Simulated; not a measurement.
# GdTe: parallel and opposed starts

Does GdTe prefer parallel or opposed moments?

Method: LDA with U = 6 eV on Gd f; plane-wave spin-polarised DFT, collinear, default PAW files, self-consistent single point.

In doubt: warnings of the run leave room for a lower electronic state (step 4), so energies may not be the lowest and differences between runs may mislead; couplings from runs with rigid moments are approximate, which bears on exchange couplings and what follows from them.

## (1) Starting point

Symmetry: Fm-3m, No. 225, cubic system. The conventional cell has a = 6.226 Å, b = 6.226 Å, c = 6.226 Å, α = 90.00°, β = 90.00°, γ = 90.00°. Gd has 6 Te at 3.11 Å nearest. Nearest to Te lie 6 Gd at 3.11 Å. Farther neighbours and most contacts between anions are not listed.

Structure file:

```cif
data_structure
_symmetry_space_group_name_H-M 'P 1'
_symmetry_Int_Tables_number 1
_cell_length_a 4.4023
_cell_length_b 4.4023
_cell_length_c 4.4023
_cell_angle_alpha 60.000
_cell_angle_beta 60.000
_cell_angle_gamma 60.000
_cell_volume 60.33
loop_
_atom_site_label
_atom_site_type_symbol
_atom_site_fract_x
_atom_site_fract_y
_atom_site_fract_z
_atom_site_occupancy
Gd1 Gd 0.00000 0.00000 0.00000 1
Te2 Te 0.50000 0.50000 0.50000 1
```

## (2) Order 1, typed as ferro +

A self-consistent run from these starting moments shows which magnetic state they lead to.

All moments start parallel, the simplest order.

File input.yaml:

```yaml
crystal:
  lattice:
    - [0.0, 3.1129287316, 3.1129287316]
    - [3.1129287316, 0.0, 3.1129287316]
    - [3.1129287316, 3.1129287316, 0.0]
  atoms:
    - { symbol: Gd, position: [0.0, 0.0, 0.0], spin: 7.0 }
    - { symbol: Te, position: [0.5, 0.5, 0.5] }
magnetization:
  spin_polarized: true
kpoints:
  mp_grid: { grid: [8, 8, 8] }
hamiltonian:
  xc: lda
  hubbard: { sites: [{ species: Gd, l: f, u_eff: 6.0 }] }
scf:
  occupations: { method: fermi_dirac, width: 0.1 }
checkpoint:
  write: ground.run
  compress: false
  write_wavefunctions: false
  write_every: 100000
```

Run with:

```console
$ dft run input.yaml --threads 2 --pin off --max-ram 5120MiB --backend cpu --events-out ev --progress --plain --runs-dir out
```

Numbers of over 12 decimals in the logs are rounded to 6 here.

The program printed:

```text
Gd: projections on atomic orbitals take those of the free atom [Kr 4d10] 4f7 5s2 5p6 5d1 6s2, of charge +0.00 (hamiltonian.pseudopotentials.projection_atoms); the dataset's partial waves leave at most 2.5e-4 of an orbital's norm unspanned inside its sphere
Te: projections on atomic orbitals take those of the free atom [Kr] 4d10 5s2 5p4, of charge +0.00 (hamiltonian.pseudopotentials.projection_atoms); the dataset's partial waves leave at most 7.8e-6 of an orbital's norm unspanned inside its sphere
Engine: dft, aarch64-unknown-linux-gnu
Pseudopotentials: kind: paw
Pseudopotential: Gd, paw, valence charge 18, recommended cutoff 420 eV (normal), Gd.paw
Pseudopotential: Te, paw, valence charge 16, recommended cutoff 420 eV (normal), Te.paw
Functional definition: SPW92
  exchange = slater_x
  correlation = pw_c
Crystal: 2 atoms, lattice volume = 60.331 Å³
Basis set: ecut = 420 eV, 1243 PW (Γ)
Bands: 25, of which v1, the nominal top of the filled ones, is band 17 counted from 1 (16 counted from 0)
Symmetry: 48 space group operations
Space group: Fm-3m (ITA 225), of the structure as read, at distance tolerance 3.9e-5 Å
Magnetic group: BNS 225.116 (UNI 1618), of the structure as read, at distance tolerance 3.9e-5 Å
k-points: 29 of 512
Non-local potential: Gd, projectors of the file, l = 0: 3, l = 1: 2, l = 2: 2, l = 3: 3
Non-local potential: Te, projectors of the file, l = 0: 2, l = 1: 2, l = 2: 2, l = 3: 2
PAW form: soft (Blöchl's): semilocal exchange-correlation on the pseudo side does not see the compensation charge
PAW frozen core: Gd, regenerated for the run's functional, and the local potential with it (the file was generated under x = pbe(κ = 0.804, μ = 0.219515), c = pbe(β = 0.066725))
PAW frozen core: Te, regenerated for the run's functional, and the local potential with it (the file was generated under x = pbe(κ = 0.804, μ = 0.219515), c = pbe(β = 0.066725))
PAW one-centre angular grid: Gd, 590 points (default); XC on 64 Gauss nodes
PAW one-centre angular grid: Te, 590 points (default); XC on 64 Gauss nodes
Initial density: superposition of atomic densities (chi_scale 0.1, normalization cell, long waves kept (reshape's long-wave potential 0.00 eV rms))
Starting moments: Σ|m| = 7 μB on 1 of 2 sites
Initial wavefunctions: pseudopotential atomic-orbital guess
Functional: x = slater, c = lda
SCF iter   1: F=—  HF=-15956.917900 eV  |F-HF|=—  |Δ(HF+E_count)|=         —  Δρ=3.13e-2 (↑3.13e-2 ↓1.95e-2)  dr2=2.11e0  dr2_m=1.33e-1  M=6.973 μB ∫|m|=7.063 μB  β_m=0.30  ethr=3.10e-3  ⟨swp⟩=6.1  Hψ=13883  notcnv=0
Mixer restart at iter 1: flushing history
automatic band count: the SCF goes on with 29 bands, as 25 were too few: the levels above may hold too much charge
preconditioner: auto → Kerker (q_TF=auto, 2.480 Å⁻¹)  [metal: Δε(μ)=0.014 eV  Ē_g=10.474 eV  σ=0.100 eV  W_gap=0.03  n_scr=14 (ndim 8)  ℏωp=19.1 eV  f_vac=0.000  D(μ)=3.16/eV (n_scr^D=26)]
spin=Collinear: Kerker preconditioning applied to the charge; magnetization (m = ρ↑ − ρ↓) channel mixes plain (no charge-response kernel on spin).
SCF iter   2: F=—  HF=-15956.462777 eV  |F-HF|=—  |Δ(HF+E_count)|=   4.55e-1  Δρ=1.96e-2 (↑1.96e-2 ↓1.77e-2)  dr2=8.17e-1  dr2_m=9.31e-2  M=7.014 μB ∫|m|=7.094 μB  β_m=0.50  ethr=3.10e-3  ⟨swp⟩=3.0  Hψ=2823  notcnv=0  defer=55
SCF iter   3: F=—  HF=-15956.382365 eV  |F-HF|=—  |Δ(HF+E_count)|=   8.04e-2  Δρ=1.21e-2 (↑7.31e-3 ↓1.21e-2)  dr2=6.55e-2  dr2_m=4.02e-2  M=7.102 μB ∫|m|=7.174 μB  β_m=0.65  ethr=2.40e-3  ⟨swp⟩=3.8  Hψ=3488  notcnv=0  defer=55
SCF iter   4: F=—  HF=-15956.581561 eV  |F-HF|=—  |Δ(HF+E_count)|=   1.99e-1  Δρ=8.45e-3 (↑1.26e-3 ↓8.45e-3)  dr2=4.01e-2  dr2_m=9.70e-3  M=7.218 μB ∫|m|=7.283 μB  β_m=0.83  ethr=1.93e-4  ⟨swp⟩=2.0  Hψ=3546  notcnv=0  defer=58
SCF iter   5: F=—  HF=-15956.647366 eV  |F-HF|=—  |Δ(HF+E_count)|=   6.58e-2  Δρ=1.75e-3 (↑1.08e-3 ↓1.75e-3)  dr2=2.94e-3  dr2_m=3.36e-4  M=7.281 μB ∫|m|=7.352 μB  β_m=0.75  ethr=1.18e-4  ⟨swp⟩=2.1  Hψ=3325  notcnv=0  defer=58
SCF iter   6: F=—  HF=-15956.651721 eV  |F-HF|=—  |Δ(HF+E_count)|=   4.36e-3  Δρ=3.57e-4 (↑2.40e-4 ↓3.57e-4)  dr2=2.39e-4  dr2_m=1.09e-5  M=7.277 μB ∫|m|=7.349 μB  β_m=0.88  ethr=8.64e-6  ⟨swp⟩=2.0  Hψ=3153  notcnv=0  defer=58
SCF iter   7: F=—  HF=-15956.651805 eV  |F-HF|=—  |Δ(HF+E_count)|=   8.47e-5  Δρ=1.12e-4 (↑5.46e-5 ↓1.12e-4)  dr2=1.04e-5  dr2_m=1.00e-6  M=7.279 μB ∫|m|=7.352 μB  β_m=0.91  ethr=7.03e-7  ⟨swp⟩=2.1  Hψ=2656  notcnv=0  defer=58
SCF iter   8: F=—  HF=-15956.651815 eV  |F-HF|=—  |Δ(HF+E_count)|=   9.56e-6  Δρ=3.10e-5 (↑1.77e-5 ↓3.10e-5)  dr2=1.40e-6  dr2_m=1.57e-7  M=7.279 μB ∫|m|=7.351 μB  β_m=0.96  ethr=3.06e-8  ⟨swp⟩=2.0  Hψ=2404  notcnv=0  defer=58
SCF iter   9: F=—  HF=-15956.651816 eV  |F-HF|=—  |Δ(HF+E_count)|=   9.49e-7  Δρ=5.90e-6 (↑5.17e-6 ↓5.90e-6)  dr2=8.94e-8  dr2_m=4.52e-9  M=7.279 μB ∫|m|=7.352 μB  β_m=0.98  ethr=4.10e-9  ⟨swp⟩=2.3  Hψ=2351  notcnv=0  defer=58
SCF iter  10: F=-15956.651816 eV  HF=-15956.651816 eV  |F-HF|=5.58e-9  |Δ(HF+E_count)|=   2.93e-9  Δρ=4.08e-6 (↑1.71e-6 ↓4.08e-6)  dr2=1.25e-8  dr2_m=3.55e-9  M=7.279 μB ∫|m|=7.352 μB  ethr=2.63e-10  ⟨swp⟩=1.3  Hψ=4302  notcnv=0
SCF 1 converged in 10 iterations: F = -15956.651816 eV  dr2 = 1.25e-8
  greatest PAW one-centre occupation: 0.999 electrons in one spin orbital (limit 2), on the Te atom at site 1 (counted from 0), in its partial waves of l = 2
SCF converged after 10 iterations
Magnetization: 7.2791 μB (20.6395 up, 13.3605 down)
Absolute magnetization: 7.3523 μB (∫|ρ↑−ρ↓|, with the PAW one-centre terms)
Spin contamination: 0.0138 ħ² per cell (⟨S²⟩ above its minimum at these occupations)
Per-site moments (μB) at R_I (Å): [(7.140702, 1.284083101785), (-0.034365, 1.284083101785)]
Free energy (F): -15956.651816 eV
Harris-Foulkes:  -15956.651816 eV  (|F-HF|=5.58e-9)
Internal energy: -15956.614802 eV  (E = F + TS)
E sigma→0 (E₀):  -15956.633309 eV
Entropy (-TS):   -0.037014 eV (-18.507 meV/atom)
Fermi energy:    12.724030 eV
--- Per-component energies (eV) ---
  E_band       = -285.873546
  E_kinetic    = 587.847274
  E_local      = -3252.258436  (includes V_loc(G=0)·N_el)
  E_nonlocal   = -11.853567
  E_hartree    = 1630.639309
  E_xc         = -356.873010
  E_vxc        = -359.602457  (∫ρ·V_xc dr)
  E_hubbard    = 0.088774  (on-site DFT+U / exact-exchange correction)
  E_vhub       = -20.897902  (the Hubbard potential's part of the band-sum identity)
  E_paw        = -10755.057049  (= ΣΔE_a)
  E_vpaw       = -490.394486  (= ΣTr[D̂ρ^β])
  E_aug_tail   = -0.000201  (compensation charges beyond the density's cutoff)
  E_ewald      = -3801.105589
  E_core_change = 1.957694  (= ΣΔE_core)
  E_smearing   = -0.037014  (= −TS)
  E_closure    = 0.000000  (closes the sum)
  Σ components = -15956.651816   (vs F -15956.651816, Δ=0.00e0)
Occupation matrices written to <dir>
```

Run time: 4.2 s. Hardware: 2 threads of Arm Neoverse V2, shared host; peak memory 0.44 GiB.

Reading the cycles: dr2 is the Hartree energy of the density residual (eV), the measure of convergence; HF is the Harris–Foulkes estimate of the energy, which meets the free energy F at convergence.

Site moment by atom:

```
atom  site moment (μB)
 Gd1              7.14
 Te2             -0.03
```

The run ends ferromagnetic, with moments up to 7.14 μB.

## (3) Start 2: antiferro q=(0,0,1/2) +−

Wavevectors q are in fractions of the reciprocal vectors of the first cell as typed.

Opposed moments come next; the k mesh has the same density, so that energies compare.

The cell is doubled to 4 atoms to hold this order.

input.yaml, the sections that differ from step 2:

```yaml
crystal:
  lattice:
    - [0.0, 3.1129287316, 3.1129287316]
    - [3.1129287316, 0.0, 3.1129287316]
    - [6.2258574632, 6.2258574632, 0.0]
  atoms:
    - { symbol: Gd, position: [0.0, 0.0, 0.0], spin: 7.0 }
    - { symbol: Gd, position: [0.0, 0.0, 0.5], spin: -7.0 }
    - { symbol: Te, position: [0.5, 0.5, 0.25] }
    - { symbol: Te, position: [0.5, 0.5, 0.75] }
kpoints:
  mp_grid: { grid: [8, 8, 4] }
# magnetization, hamiltonian, scf, checkpoint: as in step 2
```

The program printed:

```text
[...]
Crystal: 4 atoms, lattice volume = 120.661 Å³
Basis set: ecut = 420 eV, 2413 PW (Γ)
Bands: 50, of which v1, the nominal top of the filled ones, is band 34 counted from 1 (33 counted from 0)
Symmetry: 12 space group operations
[...]
k-points: 35 of 256
[...]
Starting moments: Σ|m| = 14 μB on 2 of 4 sites
Starting magnetic order: antiferromagnet; a translation exchanges its spin sublattices: spin-degenerate at every k-point
[...]
SCF iter   1: F=—  HF=-31913.901134 eV  |F-HF|=—  |Δ(HF+E_count)|=         —  Δρ=2.61e-2 (↑2.61e-2 ↓2.61e-2)  dr2=4.22e0  dr2_m=2.71e-1  M=0.000 μB ∫|m|=14.294 μB  β_m=0.30  ethr=3.10e-3  ⟨swp⟩=6.1  Hψ=6396  notcnv=0
[...]
SCF iter  10: F=-31913.343105 eV  HF=-31913.343105 eV  |F-HF|=1.16e-8  |Δ(HF+E_count)|=   2.84e-8  Δρ=2.68e-6 (↑2.68e-6 ↓2.68e-6)  dr2=1.85e-8  dr2_m=4.69e-9  M=0.000 μB ∫|m|=14.875 μB  ethr=1.47e-10  ⟨swp⟩=1.3  Hψ=4176  notcnv=0
SCF 1 converged in 10 iterations: F = -31913.343105 eV  dr2 = 1.85e-8
[...]
SCF converged after 10 iterations
Magnetization: 0.0000 μB (34.0000 up, 34.0000 down)
Absolute magnetization: 14.8773 μB (∫|ρ↑−ρ↓|, with the PAW one-centre terms)
[...]
Per-site moments (μB) at R_I (Å): [(7.183597, 1.284083), (-7.183597, 1.284083101785), (4.2862650124914385e-17, 1.284083101785), (-6.018363061057884e-17, 1.284083)]
Free energy (F): -31913.343105 eV
[...]
Internal energy: -31913.261381 eV  (E = F + TS)
E sigma→0 (E₀):  -31913.302243 eV
Entropy (-TS):   -0.081724 eV (-20.431 meV/atom)
Fermi energy:    12.690664 eV
[...]
Occupation matrices written to <dir>
```

It took 9.2 s on 2 threads; peak memory 0.68 GiB.

Site moment by atom:

```
atom  site moment (μB)
 Gd1              7.18
 Gd2             -7.18
 Te3              0.00
 Te4              0.00
```

The run ends antiferromagnetic, with moments up to 7.18 μB, 9.87 meV an atom below the first run in free energy.

## (4) Order 3, typed as antiferro q=(0,1/2,1/2) +−

A self-consistent run from these starting moments shows which magnetic state they lead to.

The cell is doubled to 4 atoms to hold this order.

This run holds the same structure in another cell (b 4.402 → 8.805 Å, c 8.805 → 7.625 Å, α 60.0 → 30.0°, β 60.0 → 54.7°).

input.yaml, the sections that differ from step 3:

```yaml
crystal:
  lattice:
    - [0.0, 3.1129287316, 3.1129287316]
    - [6.2258574632, 0.0, 6.2258574632]
    - [6.2258574632, 3.1129287316, 3.1129287316]
  atoms:
    - { symbol: Gd, position: [0.0, 0.0, 0.0], spin: 7.0 }
    - { symbol: Gd, position: [0.0, 0.5, 0.0], spin: -7.0 }
    - { symbol: Te, position: [0.5, 0.0, 0.5] }
    - { symbol: Te, position: [0.5, 0.5, 0.5] }
kpoints:
  mp_grid: { grid: [8, 4, 8] }
# magnetization, hamiltonian, scf, checkpoint: as in step 3
```

The program printed:

```text
[...]
Crystal: 4 atoms, lattice volume = 120.661 Å³
Basis set: ecut = 420 eV, 2405 PW (Γ)
Bands: 50, of which v1, the nominal top of the filled ones, is band 34 counted from 1 (33 counted from 0)
Symmetry: 16 space group operations
[...]
k-points: 39 of 256
[...]
Starting moments: Σ|m| = 14 μB on 2 of 4 sites
[...]
Per-site moments (μB) at R_I (Å): [(7.129117, 1.284083), (-7.129117, 1.284083101785), (0.010697, 1.284083101785), (-0.010697, 1.284083)]
Free energy (F): -31913.301667 eV
[...]
Internal energy: -31913.213351 eV  (E = F + TS)
E sigma→0 (E₀):  -31913.257509 eV
Entropy (-TS):   -0.088316 eV (-22.079 meV/atom)
Fermi energy:    12.708182 eV
[...]
Occupation matrices written to <dir>
[key lines of the parts left out:]
SCF converged after 10 iterations
Magnetization: 0.0000 μB (34.0000 up, 34.0000 down)
```

The job ended after 10 s (2 threads; peak memory 0.74 GiB).

Site moment by atom:

```
atom  site moment (μB)
 Gd1              7.13
 Gd2             -7.13
 Te3              0.01
 Te4             -0.01
```

The run ends antiferromagnetic, with moments up to 7.13 μB, 0.491 meV an atom above the first run in free energy.

## (5) Ranking

Lowest of the starts tried; no proof of the ground state. Ranking, by row:

```
               typed order        final state  order kept  energy over the lowest (meV an atom)  energy (meV a magnetic atom)  largest moment (μB)  net moment (μB a cell)  atoms
  antiferro q=(0,0,1/2) +-  antiferromagnetic         yes                                     0                             0                7.184                       0      4
                   ferro +      ferromagnetic         yes                                 9.868                         19.74                7.141                   7.279      2
antiferro q=(0,1/2,1/2) +-  antiferromagnetic         yes                                 10.36                         20.72                7.129                       0      4
```

## (6) Against a Heisenberg model

Couplings from a run on the lowest state (rigid moments), the nearest shells, then any above a tenth of the largest J:

```
 pair  distance (Å)  mean J (meV)  range within the shell (meV)
Gd–Gd          4.40        -0.486                         0.097
Gd–Gd          6.23         -1.79                             0
Gd–Gd          7.63         0.196                         0.038
Gd–Gd          8.80        0.0152                         0.063
Gd–Gd          9.84         0.154                        0.0083
```

With E = −Σ J e·e over ordered pairs, summed pair by pair out to 10.78 Å, the orders cost (meV a magnetic atom):

```
               typed order  self-consistent  from the couplings
  antiferro q=(0,0,1/2) +-              0.0                 0.0
                   ferro +             19.7                19.2
antiferro q=(0,1/2,1/2) +-             20.7                22.6
```

## (7) Results

```
lowest state found                : antiferromagnetic (typed antiferro q=(0,0,1/2) +−)
largest site moment in that state : 7.18 μB
net moment a cell in that state   : 0 μB
next state                        : ferromagnetic, 19.7 meV a magnetic atom higher
```

What this shows: Of the runs that finished, the antiferromagnetic state from the start «antiferro q=(0,0,1/2) +−» lies lowest, with moments up to 7.18 μB, 20 meV a magnetic atom below the next, a ferromagnetic state. The moments on Gd change by no more than 1 % between the orders, so they keep their size. The couplings rank the orders as the self-consistent runs do; the largest miss is 1.86 meV, on an order at 20.7 meV.

What this leaves open: Only free energies at a smearing of 0.1 eV are compared; with states at the Fermi level the differences shift at zero width. Only 3 distinct end states were reached, which is no proof of the ground state: further patterns and wavevectors are not in the ranking. The cell is a computed entry of a database, at its computed volume; whether it is the phase that this substance takes at low temperature was not checked, so the results belong to this structure alone. The 4f shell is half filled, so it carries no orbital moment to first order.

[Logs and program files are shortened in this print: banners, set-up blocks, solver, clock and traceback lines can be left out without a mark of their own.]

[Logs are printed without paths, hosts, clocks, repeated set-up lines and the standing remarks that a program may print on its own settings, such as how far it seeks lower states.]

[Hosts, paths, dates, database ids (printed as entryN), source tags and the programs' standing remarks are cut or masked in the printed files.]

[Where a cell is said to come from a database of computed structures, the database is the Materials Project.]
